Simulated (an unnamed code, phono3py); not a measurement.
# BAs (F-43m): thermal conductivity with phono3py, part 3 of 3

Aim: with force constants in hand, see how mesh, solver, isotopes and boundaries change the conductivity of BAs.

Experimental results on record:
- thermal conductivity 1160 W/m/K near room temperature (given in “Boron isotope effect on the thermal conductivity of boron arsenide single crystals”, 2019, arxiv:1910.02152)
- thermal conductivity 1000 W/m/K near room temperature (given in “Thermal expansion coefficient and lattice anharmonicity of cubic boron arsenide”, 2019, arxiv:1903.01668)

The unnamed code and phono3py 4.10.0; DFT LDA, scalar-relativistic, plane waves, PAW (the session's first sound run).

So far, κ at 300 K (W/m/K): step 3 (relaxation-time solution) 1068; step 8 (q-mesh of the transport sums 11×11×11) 1127; step 9 (q-mesh of the transport sums 15×15×15) 1082; step 10 (q-mesh of the transport sums 21×21×21) 1071; step 12 (boundary mean free path 0.1 micrometre) 108.

## 13. Boundary scattering, third order supercell 4×4×4, supercell 4×4×4 (run 2)

Level of this step: DFT LDA, scalar-relativistic, plane waves, PAW; phono3py on the unnamed code's force constants (phono3py).

A boundary term v/L is added to each rate, a simple model of grains or a thin sample.

Input file phono3py.yaml:

```yaml
phono3py:
  version: "4.10.0"
  frequency_unit_conversion_factor: 15.633302
  symmetry_tolerance: 1.00000e-05

physical_unit:
  atomic_mass: "AMU"
  length: "angstrom"

space_group:
  type: "F-43m"
  number: 216
  Hall_symbol: "F -4 2 3"

primitive_matrix:
- [  1.000000000000000,  0.000000000000000,  0.000000000000000 ]
- [  0.000000000000000,  1.000000000000000,  0.000000000000000 ]
- [  0.000000000000000,  0.000000000000000,  1.000000000000000 ]

supercell_matrix:
- [   4,   0,   0 ]
- [   0,   4,   0 ]
- [   0,   0,   4 ]

# [primitive_cell block left out]
unit_cell:
  lattice:
  - [     0.000000000000000,     2.366041982500000,     2.366041982500000 ] # a
  - [     2.366041982500000,     0.000000000000000,     2.366041982500000 ] # b
  - [     2.366041982500000,     2.366041982500000,     0.000000000000000 ] # c
  points:
  - symbol: B # 1
    coordinates: [  0.000000000000000,  0.000000000000000,  0.000000000000000 ]
    mass: 10.810000
    reduced_to: 1
  - symbol: As # 2
    coordinates: [  0.250000000000000,  0.250000000000000,  0.250000000000000 ]
    mass: 74.921595
    reduced_to: 2

# [supercell block left out]
phonon_supercell_matrix:
- [   4,   0,   0 ]
- [   0,   4,   0 ]
- [   0,   0,   4 ]

# [phonon_primitive_cell block left out]
# [phonon_supercell block left out]
nac:
  born_effective_charge:
  - # 1 (B)
    - [ -0.539462000504067,  0.000000000000000,  0.000000000000000 ]
    - [  0.000000000000000, -0.539462000504067,  0.000000000000000 ]
    - [  0.000000000000000,  0.000000000000000, -0.539462000504067 ]
  - # 2 (As)
    - [  0.539462000504067,  0.000000000000000,  0.000000000000000 ]
    - [  0.000000000000000,  0.539462000504067,  0.000000000000000 ]
    - [  0.000000000000000,  0.000000000000000,  0.539462000504067 ]
  dielectric_constant:
    - [  9.661073176460462,  0.000000000000000,  0.000000000000000 ]
    - [  0.000000000000000,  9.661073176460464,  0.000000000000000 ]
    - [  0.000000000000000,  0.000000000000000,  9.661073176460459 ]
  unit_conversion_factor: 14.399645
```

Command:

```sh
$ phono3py phono3py.yaml --mesh 23 23 23 --br --isotope --boundary-mfp 0.3 --ts 100 150 200 300 400 500 600 800
```

Log:

```text
[banner, memory and clock lines left out]
Rust backend (phonors) using rayon (8 threads).
Running in phono3py.load mode.
Spglib version 2.8.0
----------------------------- General settings -----------------------------
Run mode: conductivity-RTA
HDF5 data compression filter: gzip
Crystal structure was read from "phono3py.yaml".
Supercell (dim): [4 4 4]
Phonon supercell (dim-fc2): [4 4 4]
Primitive matrix:
  [1. 0. 0.]
  [0. 1. 0.]
  [0. 0. 1.]
Spacegroup: F-43m (216)
Use -v option to watch primitive cell, unit cell, and supercell structures.
[...]
----------- Thermal conductivity (W/m-k) with tetrahedron method -----------
#  T(K)        xx         yy         zz         yz         xz         xy
  100.0     191.695    191.695    191.695     -0.000      0.000      0.000
  150.0     244.441    244.441    244.441     -0.000      0.000      0.000
  200.0     259.390    259.390    259.390     -0.000      0.000      0.000
[...]
600.0     211.906    211.906    211.906     -0.000      0.000      0.000
  800.0     188.621    188.621    188.621     -0.000      0.000      0.000

Thermal conductivity related properties were written into
"kappa-m232323.hdf5".
Summary of calculation was written in "phono3py.yaml".
```

It took 5 min on 8 threads of Arm Neoverse V2, shared host; peak memory 0.11 GiB.

This step gave:

```yaml
kappa_at_300_k: 255.2 W/m/K
kappa_xx_yy_zz_at_300_k: 255.2, 255.2, 255.2 W/m/K
```

κ at 300 K goes from 1068 in the base run to 255 W/(m K).

## 14. Two-phonon phase space, third order supercell 4×4×4, supercell 4×4×4

The two-phonon density of states counts the channels open to a mode, without matrix elements.

phono3py.yaml is that of step 13.

Command:

```sh
$ phono3py phono3py.yaml --mesh 27 27 27 --jdos --gp 0 --num-freq-points 80
```

Log:

```text
[banner, memory and clock lines left out]
Rust backend (phonors) using rayon (8 threads).
Running in phono3py.load mode.
Spglib version 2.8.0
----------------------------- General settings -----------------------------
Run mode: jdos
HDF5 data compression filter: gzip
Crystal structure was read from "phono3py.yaml".
Supercell (dim): [4 4 4]
Phonon supercell (dim-fc2): [4 4 4]
Primitive matrix:
  [1. 0. 0.]
  [0. 1. 0.]
  [0. 0. 1.]
Spacegroup: F-43m (216)
Use -v option to watch primitive cell, unit cell, and supercell structures.
NAC parameters were read from "phono3py.yaml".
fc3 was read from "fc3.hdf5".
fc2 was read from "fc2.hdf5".
----------------------------- Force constants ------------------------------
Max drift of fc3: 0.00060000 (xyz) 0.00060000 (xyz) 0.00060000 (xyz)
Max drift of fc2: 0.00070000 (xx) 0.00070000 (xx)
--------------------------- Calculation settings ---------------------------
Non-analytical term correction (NAC): True
NAC unit conversion factor:  14.39964
BZ integration: Tetrahedron-method
Cutoff frequency: 0.01
Number of frequency sampling points: 80
Mesh sampling: [ 27 27 27 ]
Generating grid system ... [ 27 27 27 ]
  PRB 50, 13035(R) (1994), PRB 55, 10355 (1997)
  G-cutoff distance: 1.39, Number of G-points: 307, Lambda: 0.45
--------------------------------- Joint DOS ---------------------------------
Running harmonic phonon calculations...
======================= Grid point 0 (1/1) =======================
q-point: ( 0.00  0.00  0.00)
Number of triplets: 560
Frequency
   0.041
   0.041
   0.041
  20.995
  20.995
  20.995
Tetrahedron method is used.
Calculations at 80 frequency points are divided into 8 batches.
1/8: [ 1  2  3  4  5  6  7  8  9 10]
2/8: [11 12 13 14 15 16 17 18 19 20]
3/8: [21 22 23 24 25 26 27 28 29 30]
4/8: [31 32 33 34 35 36 37 38 39 40]
5/8: [41 42 43 44 45 46 47 48 49 50]
6/8: [51 52 53 54 55 56 57 58 59 60]
7/8: [61 62 63 64 65 66 67 68 69 70]
8/8: [71 72 73 74 75 76 77 78 79 80]
JDOS is written into "jdos-m272727-g0.dat".
```

Run time: 0.87 s. Hardware: 8 threads; peak memory 0.12 GiB.

Table of joint density of states at Gamma by frequency; read off at these points:

| frequency (THz) | absorption class (1/THz) | decay class (1/THz) |
| --- | --- | --- |
| 0.0 | 0 | 0 |
| 1.1 | 4.04 | 0.00210 |
| 1.7 | 3.36 | 0.00634 |
| 2.8 | 2.99 | 0.0200 |
| 4.5 | 0.298 | 0.0578 |
| 6.2 | 0 | 0.129 |
| 7.9 | 0 | 0.305 |
| 9.0 | 0 | 0.566 |
| 10.7 | 2.21 | 0.794 |
| 12.4 | 2.03 | 1.10 |
| 13.0 | 3.73 | 1.21 |
| 14.1 | 2.61 | 1.36 |
| 15.3 | 2.52 | 1.15 |
| 15.8 | 2.78 | 0.844 |
| 16.9 | 1.56 | 0.399 |
| 18.6 | 0.265 | 0.0752 |
| 19.8 | 0.0688 | 0 |
| 21.5 | 0 | 0.00615 |
| 23.2 | 0 | 0.334 |
| 24.9 | 0 | 4.74 |
| 26.0 | 0 | 3.02 |
| 27.7 | 0 | 4.12 |
| 29.4 | 0 | 0.761 |
| 30.5 | 0 | 0.583 |
| 32.2 | 0 | 0 |
| 33.9 | 0 | 0 |
| 35.6 | 0 | 0 |
| 36.7 | 0 | 0 |
| 38.4 | 0 | 2.05 |
| 40.1 | 0 | 1.12 |
| 41.8 | 0 | 0.992 |
| 43.0 | 0 | 1.14 |
| 44.6 | 0 | 0 |

The most distinct maxima of the joint density of states at Gamma (absorption class) lie at 1.1, 10.7 and 13.0 THz, the highest at 1.13 THz.

## 15. A faulty attempt, third order supercell 4×4×4, supercell 4×4×4

This input was changed on purpose, to see how the program answers.

phono3py.yaml is that of step 14.

Command:

```sh
$ phono3py phono3py.yaml --mesh 11 11 11 --br --ts 1
```

Log:

```text
[banner, memory and clock lines left out]
Rust backend (phonors) using rayon (8 threads).
Running in phono3py.load mode.
Spglib version 2.8.0
----------------------------- General settings -----------------------------
Run mode: conductivity-RTA
HDF5 data compression filter: gzip
Crystal structure was read from "phono3py.yaml".
Supercell (dim): [4 4 4]
Phonon supercell (dim-fc2): [4 4 4]
Primitive matrix:
  [1. 0. 0.]
  [0. 1. 0.]
  [0. 0. 1.]
Spacegroup: F-43m (216)
Use -v option to watch primitive cell, unit cell, and supercell structures.
NAC parameters were read from "phono3py.yaml".
fc3 was read from "fc3.hdf5".
fc2 was read from "fc2.hdf5".
----------------------------- Force constants ------------------------------
Max drift of fc3: 0.00060000 (xyz) 0.00060000 (xyz) 0.00060000 (xyz)
Max drift of fc2: 0.00070000 (xx) 0.00070000 (xx)
--------------------------- Calculation settings ---------------------------
Non-analytical term correction (NAC): True
NAC unit conversion factor:  14.39964
BZ integration: Tetrahedron-method
Temperature:  1.0
Cutoff frequency: 0.01
Mesh sampling: [ 11 11 11 ]
Generating grid system ... [ 11 11 11 ]
fc3-r2q-transformation over three atoms: True
========================== Warning ==========================
 Phonon frequency of band index 1 at Gamma is calculated to be 0.041358.
 But this frequency is forced to be zero.
========================== Warning ==========================
 Phonon frequency of band index 2 at Gamma is calculated to be 0.041358.
 But this frequency is forced to be zero.
========================== Warning ==========================
 Phonon frequency of band index 3 at Gamma is calculated to be 0.041358.
 But this frequency is forced to be zero.
--------------------------- Phonon calculations ----------------------------
  PRB 50, 13035(R) (1994), PRB 55, 10355 (1997)
  G-cutoff distance: 1.39, Number of G-points: 307, Lambda: 0.45
Running harmonic phonon calculations...
-------------------- Lattice thermal conductivity (RTA) --------------------
Running heat capacity calculations...
Running velocity calculations...
======================= Grid point 0 (1/56) =======================
q-point: ( 0.00  0.00  0.00)
Boundary mean free path (millimeter): 1000.000
Number of triplets: 56
Frequency     group velocity (x, y, z)     |gv|
   0.041   (   0.000    0.000    0.000)    0.000
   0.041   (   0.000    0.000   -0.000)    0.000
   0.041   (   0.000    0.000    0.000)    0.000
  20.995   (   0.000    0.000   -0.000)    0.000
  20.995   (   0.000    0.000    0.000)    0.000
  20.995   (  -0.000    0.000    0.000)    0.000
======================= Grid point 1 (2/56) =======================
q-point: ( 0.09  0.00  0.00)
Boundary mean free path (millimeter): 1000.000
Number of triplets: 146
Frequency     group velocity (x, y, z)     |gv|
   1.441   ( -23.754   23.754   23.754)   41.144
   1.441   ( -23.754   23.754   23.754)   41.144
   2.641   ( -44.797   44.797   44.797)   77.591
  20.904   (   3.016   -3.016   -3.016)    5.224
  20.904   (   3.016   -3.016   -3.016)    5.224
  21.151   (  -0.920    0.920    0.920)    1.593
[53 grid points left out]
======================= Grid point 310 (56/56) =======================
q-point: (-0.27  0.45  0.18)
Boundary mean free path (millimeter): 1000.000
Number of triplets: 366
Frequency     group velocity (x, y, z)     |gv|
   6.568   (  15.334    7.611   -0.000)   17.118
   7.658   (  -6.887   17.968   -0.000)   19.243
   8.122   (   4.065  -22.113    0.000)   22.484
  18.898   (   0.943   -0.077   -0.000)    0.946
  19.279   (  -4.331    0.341    0.000)    4.345
  21.511   (  -0.188   -3.656    0.000)    3.661
=================== End of collection of collisions ===================
----------- Thermal conductivity (W/m-k) with tetrahedron method -----------
#  T(K)        xx         yy         zz         yz         xz         xy
    1.0       0.000      0.000      0.000     -0.000     -0.000      0.000

Thermal conductivity related properties were written into
"kappa-m111111.hdf5".
Summary of calculation was written in "phono3py.yaml".
```

Elapsed: 4.5 s, on 8 threads; peak memory 0.09 GiB.

The run finished. A setting was moved off its sound value on purpose, so it serves as a test and not as the result.

The fault put into the input: 1 K on a mesh that holds no mode populated at that temperature.

## 16. What came out

| Item | Value |
| --- | --- |
| κ at 300 K, RTA, natural isotopes, mesh 23×23×23 | 1068 W/m/K |
| κ at 300 K, RTA, pure, mesh 23×23×23 | 1271 W/m/K |

**Reading.** On these constants κ of BAs at 300 K is 1068 W/(m K) in the base run, by relaxation time. On the same constants and mesh the unnamed code's figure, which includes its coherence part, and phono3py's, which doesn't, differ by up to 0.5 %; no usable coherence part from phono3py is at hand on this mesh. The last step of the mesh series (15 to 21) moves κ at 300 K by -1.0 %, while the coarsest mesh gives 213 % of the densest value. Normal processes make 83 % of the three-phonon scattering at 300 K, weighting modes by their heat capacity. A boundary length of 0.1 µm leaves 10 % of κ at 300 K. A boundary length of 0.3 µm leaves 24 % of κ at 300 K. A measured thermal conductivity near room temperature is 1160 W/m/K (arxiv:1910.02152); the calculated 1068 W/m/K differs by -8 %. Part of this agreement may be a cancellation, since four-phonon scattering and the shift of frequencies with temperature are both left out, and a relaxation-time value usually lies below the full solution.

[Logs are printed without paths, hosts, clocks, repeated set-up lines and the standing remarks that a program may print on its own settings, such as how far it seeks lower states.]

[Hosts, paths, dates, database ids (printed as entryN), source tags and the programs' standing remarks are cut or masked in the printed files.]

[A step with changed settings may run another functional than the one named; its input shows which.]

[Pressures of single members of a volume series are the stress at the run's cutoff; with an incomplete basis they can lie off −dE/dV of the same runs, and they are not shown converged.]
